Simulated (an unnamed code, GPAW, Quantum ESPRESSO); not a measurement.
# Bands by layer and vacuum level of monolayer Al2O3, part 4 of 8

Aim: the bands that angle-resolved photoemission would see on monolayer Al2O3, and the vacuum level.

unnamed code, Quantum ESPRESSO 7.5 and GPAW 26.7.0; DFT, LDA, plane-wave PAW, default files, scalar-relativistic (the session's first sound run).

So far, gap on the k-mesh (eV): step 2 (the crystal that the slab is cut from) 4.76.

## Step 6: The same cell in Quantum ESPRESSO

This step: DFT, LDA, plane waves, ultrasoft GBRV pseudopotentials, scalar-relativistic (Quantum ESPRESSO 7.5).

The main run's cell is run in Quantum ESPRESSO, with other potentials, to see which digits hang on the program.

Contents of scf.in:

```
&control
  calculation = 'scf'
  prefix = 'pes'
  outdir = './tmp'
  pseudo_dir = './pp'
  tprnfor = .true.
/
&system
  ibrav = 0
  nat = 5
  ntyp = 2
  ecutwfc = 40.0
  ecutrho = 200.0
  occupations = 'smearing'
  nbnd = 20
  smearing = 'fd'
  degauss = 0.00147
/
&electrons
  conv_thr = 3e-08
  mixing_beta = 0.3
  electron_maxstep = 120
  mixing_mode = 'local-TF'
/
ATOMIC_SPECIES
O 15.9990 o_lda_v1.2.uspp.F.UPF
Al 26.9815 al_lda_v1.uspp.F.UPF
CELL_PARAMETERS angstrom
 2.884324948 0.000000000 0.000000000
 -1.442162474 2.497898678 0.000000000
 0.000000000 0.000000000 19.151436989
ATOMIC_POSITIONS crystal
O 0.333333333 0.666666667 0.604969555
Al 0.000000000 -0.000000000 0.571326808
O 0.666666667 0.333333333 0.500000000
Al 0.000000000 -0.000000000 0.428673192
O 0.333333333 0.666666667 0.395030445
K_POINTS automatic
12 12 1 0 0 0
```

The run is started by

```bash
> OMP_NUM_THREADS=1 mpirun -n 4 pw.x -nk 4 -in scf.in > scf.out
```

Log:

```text
Program PWSCF v.7.5 starts

     This program is part of the open-source Quantum ESPRESSO suite
     for quantum simulation of materials; please cite
         "P. Giannozzi et al., J. Phys.:Condens. Matter 21 395502 (2009);
         "P. Giannozzi et al., J. Phys.:Condens. Matter 29 465901 (2017);
         "P. Giannozzi et al., J. Chem. Phys. 152 154105 (2020);
          URL
     in publications or presentations arising from this work. More details at

     Parallel version (MPI & OpenMP), running on       4 processor cores
     Number of MPI processes:                 4
     Threads/MPI process:                     1

     MPI processes distributed on     1 nodes
     111441 MiB available memory on the printing compute node when the environment starts

     Current dimensions of program PWSCF are:
     Max number of different atomic species (ntypx) = 10
     Max number of k-points (npk) =  40000
     Max angular momentum in pseudopotentials (lmaxx) =  4
     Message from routine setup:
     using ibrav=0 with symmetry is DISCOURAGED, use correct ibrav instead

     K-points division:     npool     =       4
     Subspace diagonalization in iterative solution of the eigenvalue problem:
     a serial algorithm will be used

     G-vector sticks info
     --------------------
     sticks:   dense  smooth     PW     G-vecs:    dense   smooth      PW
     Sum         421     313    109                44623    31549    5613

     Using Slab Decomposition

     bravais-lattice index     =            0
     lattice parameter (alat)  =       5.4506  a.u.
     unit-cell volume          =     931.1443 (a.u.)^3
     number of atoms/cell      =            5
     number of atomic types    =            2
     number of electrons       =        24.00
     number of Kohn-Sham states=           20
     kinetic-energy cutoff     =      40.0000  Ry
     charge density cutoff     =     200.0000  Ry
     scf convergence threshold =      3.0E-08
     mixing beta               =       0.3000
     number of iterations used =            8  local-TF  mixing
     Exchange-correlation= SLA  PZ   NOGX NOGC
                           (   1   1   0   0   0   0   0)

     celldm(1)=   5.450584  celldm(2)=   0.000000  celldm(3)=   0.000000
     celldm(4)=   0.000000  celldm(5)=   0.000000  celldm(6)=   0.000000

     crystal axes: (cart. coord. in units of alat)
               a(1) = (   1.000000   0.000000   0.000000 )
               a(2) = (  -0.500000   0.866025   0.000000 )
               a(3) = (   0.000000   0.000000   6.639833 )

     reciprocal axes: (cart. coord. in units 2 pi/alat)
               b(1) = (  1.000000  0.577350 -0.000000 )
               b(2) = (  0.000000  1.154701  0.000000 )
               b(3) = (  0.000000 -0.000000  0.150606 )

     PseudoPot. # 1 for O  read from file:
     ./pp/o_lda_v1.2.uspp.F.UPF
     Pseudo is Ultrasoft + core correction, Zval =  6.0
     Generated by new atomic code, or converted to UPF format
     Using radial grid of  737 points,  5 beta functions with:
                l(1) =   0
                l(2) =   0
                l(3) =   1
                l(4) =   1
                l(5) =   2
     Q(r) pseudized with  8 coefficients,  rinner =    0.900   0.900   0.900
                                                       0.900   0.900

     PseudoPot. # 2 for Al read from file:
     ./pp/al_lda_v1.uspp.F.UPF
     Pseudo is Ultrasoft + core correction, Zval =  3.0
     Generated by new atomic code, or converted to UPF format
     Using radial grid of  893 points,  3 beta functions with:
                l(1) =   0
                l(2) =   1
                l(3) =   2
     Q(r) pseudized with  8 coefficients,  rinner =    0.900   0.900   0.900
                                                       0.900   0.900

     atomic species   valence    mass     pseudopotential
     O                 6.00    15.99900     O ( 1.00)
     Al                3.00    26.98150     Al( 1.00)

     12 Sym. Ops. (no inversion) found

   Cartesian axes

     site n.     atom                  positions (alat units)
         1        O      tau(   1) = (  -0.0000000   0.5773503   4.0168970  )
         2        Al     tau(   2) = (   0.0000000   0.0000000   3.7935148  )
         3        O      tau(   3) = (   0.5000000   0.2886751   3.3199167  )
         4        Al     tau(   4) = (   0.0000000   0.0000000   2.8463186  )
         5        O      tau(   5) = (  -0.0000000   0.5773503   2.6229363  )

     number of k points=    19  Fermi-Dirac smearing, width (Ry)=  0.0015
                       cart. coord. in units 2pi/alat
        k(    1) = (   0.0000000   0.0000000   0.0000000), wk =   0.0138889
        k(    2) = (   0.0000000   0.0962250   0.0000000), wk =   0.0833333
        k(    3) = (   0.0000000   0.1924501   0.0000000), wk =   0.0833333
        k(    4) = (   0.0000000   0.2886751   0.0000000), wk =   0.0833333
        k(    5) = (   0.0000000   0.3849002   0.0000000), wk =   0.0833333
        k(    6) = (   0.0000000   0.4811252   0.0000000), wk =   0.0833333
        k(    7) = (   0.0000000  -0.5773503   0.0000000), wk =   0.0416667
        k(    8) = (   0.0833333   0.1443376   0.0000000), wk =   0.0833333
        k(    9) = (   0.0833333   0.2405626   0.0000000), wk =   0.1666667
        k(   10) = (   0.0833333   0.3367877   0.0000000), wk =   0.1666667
        k(   11) = (   0.0833333   0.4330127   0.0000000), wk =   0.1666667
        k(   12) = (   0.0833333   0.5292377   0.0000000), wk =   0.1666667
        k(   13) = (   0.1666667   0.2886751   0.0000000), wk =   0.0833333
        k(   14) = (   0.1666667   0.3849002   0.0000000), wk =   0.1666667
        k(   15) = (   0.1666667   0.4811252   0.0000000), wk =   0.1666667
        k(   16) = (   0.1666667   0.5773503   0.0000000), wk =   0.0833333
        k(   17) = (   0.2500000   0.4330127   0.0000000), wk =   0.0833333
        k(   18) = (   0.2500000   0.5292377   0.0000000), wk =   0.1666667
        k(   19) = (   0.3333333   0.5773503   0.0000000), wk =   0.0277778

     Dense  grid:    44623 G-vectors     FFT dimensions: (  25,  25, 180)

     Smooth grid:    31549 G-vectors     FFT dimensions: (  24,  24, 150)

     Initial potential from superposition of free atoms

     starting charge      23.9956, renormalised to      24.0000

     negative rho (up, down):  1.554E-04 0.000E+00
     Starting wfcs are   20 randomized atomic wfcs

[...]
iteration # 12     ecut=    40.00 Ry     beta= 0.30
     Davidson diagonalization with overlap
     ethr =  6.81E-07,  avg # of iterations =  5.1

     negative rho (up, down):  4.495E-04 0.000E+00

     total energy              =    -110.77293235 Ry
     estimated scf accuracy    <       0.00005545 Ry

     iteration # 13     ecut=    40.00 Ry     beta= 0.30
     Davidson diagonalization with overlap
     ethr =  2.31E-07,  avg # of iterations =  3.4

     negative rho (up, down):  2.992E-04 0.000E+00

     total energy              =    -110.77293968 Ry
     estimated scf accuracy    <       0.00001405 Ry

     iteration # 14     ecut=    40.00 Ry     beta= 0.30
     Davidson diagonalization with overlap
     ethr =  5.85E-08,  avg # of iterations =  3.8

     negative rho (up, down):  3.978E-04 0.000E+00

     total energy              =    -110.77295349 Ry
     estimated scf accuracy    <       0.00001288 Ry

     iteration # 15     ecut=    40.00 Ry     beta= 0.30
     Davidson diagonalization with overlap
     ethr =  5.37E-08,  avg # of iterations =  3.5

     negative rho (up, down):  3.194E-04 0.000E+00

     total energy              =    -110.77295516 Ry
     estimated scf accuracy    <       0.00000142 Ry

     iteration # 16     ecut=    40.00 Ry     beta= 0.30
     Davidson diagonalization with overlap
     ethr =  5.90E-09,  avg # of iterations =  1.9

     negative rho (up, down):  3.129E-04 0.000E+00

     total energy              =    -110.77295529 Ry
     estimated scf accuracy    <       0.00000026 Ry

     iteration # 17     ecut=    40.00 Ry     beta= 0.30
     Davidson diagonalization with overlap
     ethr =  1.08E-09,  avg # of iterations =  2.0

     negative rho (up, down):  3.129E-04 0.000E+00

     total energy              =    -110.77295532 Ry
     estimated scf accuracy    <       0.00000005 Ry

     iteration # 18     ecut=    40.00 Ry     beta= 0.30
     Davidson diagonalization with overlap
     ethr =  2.08E-10,  avg # of iterations =  2.0

     negative rho (up, down):  3.092E-04 0.000E+00

     End of self-consistent calculation

          k = 0.0000 0.0000 0.0000 (  4045 PWs)   bands (ev):

   -22.3135 -21.1334 -19.7910  -8.6019  -5.7145  -5.2584  -5.2584  -4.9833
    -4.9833  -4.2848  -4.2848  -3.8787   1.2834   3.6355   3.8617   4.6387
     5.1836   5.6947   6.9007   8.1811

          k = 0.0000 0.0962 0.0000 (  4037 PWs)   bands (ev):

   -22.2245 -21.0662 -19.7587  -8.5548  -6.0286  -5.3695  -5.3610  -5.3579
    -5.0384  -4.5148  -4.2972  -3.7285   1.6916   3.8245   4.0795   4.8358
     5.3791   5.8816   7.0677   8.2916

          k = 0.0000 0.1925 0.0000 (  4015 PWs)   bands (ev):

   -21.9666 -20.8759 -19.6752  -8.4721  -6.8536  -6.0656  -5.9169  -5.6034
    -5.1849  -4.6544  -4.3503  -3.6034   2.5900   4.3147   4.5835   5.3900
     5.9132   6.4095   7.5105   8.5369

          k = 0.0000 0.2887 0.0000 (  3992 PWs)   bands (ev):

   -21.5692 -20.5987 -19.5801  -8.5760  -7.9096  -6.7231  -6.5164  -5.8972
    -5.3758  -4.5392  -4.4482  -3.6702   3.4555   4.9297   5.1680   6.1758
     6.5741   6.9874   7.8431   8.5330

          k = 0.0000 0.3849 0.0000 (  3980 PWs)   bands (ev):

   -21.0886 -20.2975 -19.5341  -9.0134  -8.8914  -7.4480  -6.4291  -6.1592
    -5.5573  -4.5607  -4.3717  -3.9135   3.9064   5.3236   5.5899   6.9135
     7.0236   7.6167   8.0929   8.8022

          k = 0.0000 0.4811 0.0000 (  3940 PWs)   bands (ev):

   -20.6255 -20.0584 -19.5873  -9.5736  -9.4656  -7.9456  -6.3362  -6.0682
    -5.6849  -4.6479  -4.2504  -4.2399   4.0066   5.3033   5.5037   7.2588
     7.8219   8.5037   8.9478   9.4161

          k = 0.0000-0.5774 0.0000 (  3892 PWs)   bands (ev):

   -20.3930 -19.9663 -19.6641  -9.8172  -9.6456  -8.1233  -6.3984  -5.8486
    -5.7305  -4.6804  -4.4471  -4.1907   4.0140   5.2434   5.3940   7.2160
     8.6033   9.0542   9.3383  10.2197

          k = 0.0833 0.1443 0.0000 (  4025 PWs)   bands (ev):

   -22.0510 -20.9373 -19.7007  -8.4875  -6.5375  -5.9054  -5.8668  -5.4019
    -5.1626  -4.6003  -4.3949  -3.6146   2.3410   4.1676   4.4400   5.2157
     5.7492   6.2477   7.3792   8.4756

          k = 0.0833 0.2406 0.0000 (  3996 PWs)   bands (ev):

[...]
6.3877   6.8674   7.7837   8.5785

          k = 0.0833 0.3368 0.0000 (  3980 PWs)   bands (ev):

[...]
6.8977   7.2970   7.9205   8.6945

          k = 0.0833 0.4330 0.0000 (  3969 PWs)   bands (ev):

[...]
7.3761   8.3189   8.3243   9.2397

          k = 0.0833 0.5292 0.0000 (  3939 PWs)   bands (ev):

[...]
8.3732   8.9000   9.4138   9.8365

          k = 0.1667 0.2887 0.0000 (  3975 PWs)   bands (ev):

[...]
6.9306   7.3375   7.7616   8.4916

          k = 0.1667 0.3849 0.0000 (  3981 PWs)   bands (ev):

[...]
7.1857   7.9643   8.4418   8.8987

          k = 0.1667 0.4811 0.0000 (  3966 PWs)   bands (ev):

[...]
7.9332   8.7345   9.3402   9.4191

          k = 0.1667 0.5774 0.0000 (  3960 PWs)   bands (ev):

   -20.2395 -19.8966 -19.6783  -9.6155  -9.3725  -7.9197  -7.2149  -6.8554
    -5.6006  -5.3534  -4.4394  -3.7923   4.9307   5.8521   6.3391   7.5284
     8.6902   9.1141   9.4364  10.1016

          k = 0.2500 0.4330 0.0000 (  3983 PWs)   bands (ev):

   -20.4867 -19.9799 -19.5690  -9.1449  -9.0834  -8.1141  -7.0388  -6.9272
    -5.8619  -5.5823  -4.1763  -3.7958   5.1855   6.2831   7.0896   7.2794
     7.4696   8.8170   9.1774   9.3381

          k = 0.2500 0.5292 0.0000 (  3976 PWs)   bands (ev):

   -20.1410 -19.8562 -19.6946  -9.4200  -9.0972  -7.9489  -7.4336  -7.4301
    -6.1863  -5.1978  -4.4805  -3.6696   5.5055   6.0601   7.0680   8.0126
     8.3907   9.0063   9.5684   9.9133

          k = 0.3333 0.5774 0.0000 (  3966 PWs)   bands (ev):

   -19.8933 -19.8594 -19.8119  -9.4110  -8.9316  -7.9311  -7.7962  -7.5467
    -6.5220  -4.8693  -4.7514  -3.6059   5.7793   6.0194   7.3524   8.5558
     8.5829   9.2151   9.3848   9.6399

     the Fermi energy is    -1.9302 ev

!    total energy              =    -110.77295534 Ry
     estimated scf accuracy    <          2.6E-09 Ry
     smearing contrib. (-TS)   =       0.00000000 Ry
     internal energy E=F+TS    =    -110.77295534 Ry

     The total energy is F=E-TS. E is the sum of the following terms:
     one-electron contribution =    -862.84663933 Ry
     hartree contribution      =     439.16589043 Ry
     xc contribution           =     -30.62846847 Ry
     ewald contribution        =     343.53626202 Ry

     convergence has been achieved in  18 iterations

     negative rho (up, down):  3.092E-04 0.000E+00

     Forces acting on atoms (cartesian axes, Ry/au):

     atom    1 type  1   force =     0.00000000    0.00000000    0.00589772
     atom    2 type  2   force =     0.00000000    0.00000000    0.00042520
     atom    3 type  1   force =     0.00000000    0.00000000    0.00000000
     atom    4 type  2   force =    -0.00000000   -0.00000000   -0.00042520
     atom    5 type  1   force =     0.00000000    0.00000000   -0.00589772

     Total force =     0.008362     Total SCF correction =     0.000025

     XML data file, charge density, pseudopotentials, collected wavefunctions

     Called by init_run:

     Called by electrons:

     Called by c_bands:

     Called by *egterg:

     Called by h_psi:

     General routines

     Parallel routines

=------------------------------------------------------------------------------=
   JOB DONE.
=------------------------------------------------------------------------------=
```

Numbers from this step:

```yaml
free_energy: -1507.1428 eV
fermi_energy: -1.930 eV
gap_on_the_k_mesh: 4.887 eV
```

## Step 7: Quantum ESPRESSO: planar potential

pp.x writes the bare plus Hartree potential and average.x takes its planar mean, whose flat part in the vacuum is the vacuum level.

Contents of pp.in:

```
&inputpp
  prefix = 'pes'
  outdir = './tmp'
  filplot = 'v.dat'
  plot_num = 11
/
```

Contents of average.in:

```
1
v.dat
1.0
400
3
3.779
```

The run is started by

```bash
> OMP_NUM_THREADS=1 pp.x -in pp.in > pp.out
> OMP_NUM_THREADS=1 average.x < average.in > average.out
```

Log:

```text
[banner, memory and clock lines left out]
Program POST-PROC v.7.5 starts

          URL

     ./tmp/pes.save/

     IMPORTANT: XC functional enforced from input :
     Exchange-correlation= PZ
                           (   1   1   0   0   0   0   0)
     Any further DFT definition will be discarded
     Please, verify this is what you really want

     G-vector sticks info

     negative rho (up, down):  3.092E-04 0.000E+00

     Calling punch_plot, plot_num =  11
     Writing data to file  v.dat
     Message from routine chdens:
     namelist plot not found or invalid, exiting
```

This step gave:

- ionisation potential, upper face: 8.551 eV
- upper vacuum level less the lowest empty level (Kohn–Sham affinity): 3.664 eV
- ionisation potential, lower face: 8.551 eV

From the valence-band maximum. Planar mean, electrostatic potential against z:

```csv
z (Å),"planar mean, electrostatic potential (eV)"
0,8.55
1,8.55
2,8.55
3,8.55
4,8.55
5,8.55
6,8.43
7,3.98
8,-13.0
9,-1.44
10,-2.00
11,-12.3
12,0.467
13,8.34
14,8.54
15,8.55
16,8.55
17,8.55
18,8.55
19,8.55
```

[end of part 4 of 8]

[Logs are printed without paths, hosts, clocks, repeated set-up lines and the standing remarks that a program may print on its own settings, such as how far it seeks lower states.]

[Hosts, paths, dates, database ids (printed as entryN), source tags and the programs' standing remarks are cut or masked in the printed files.]

[Maps of the electrostatic potential energy from the unnamed code leave out the sawtooth potential of an applied field or a dipole correction, so their vacuum need not be flat; work functions include it.]
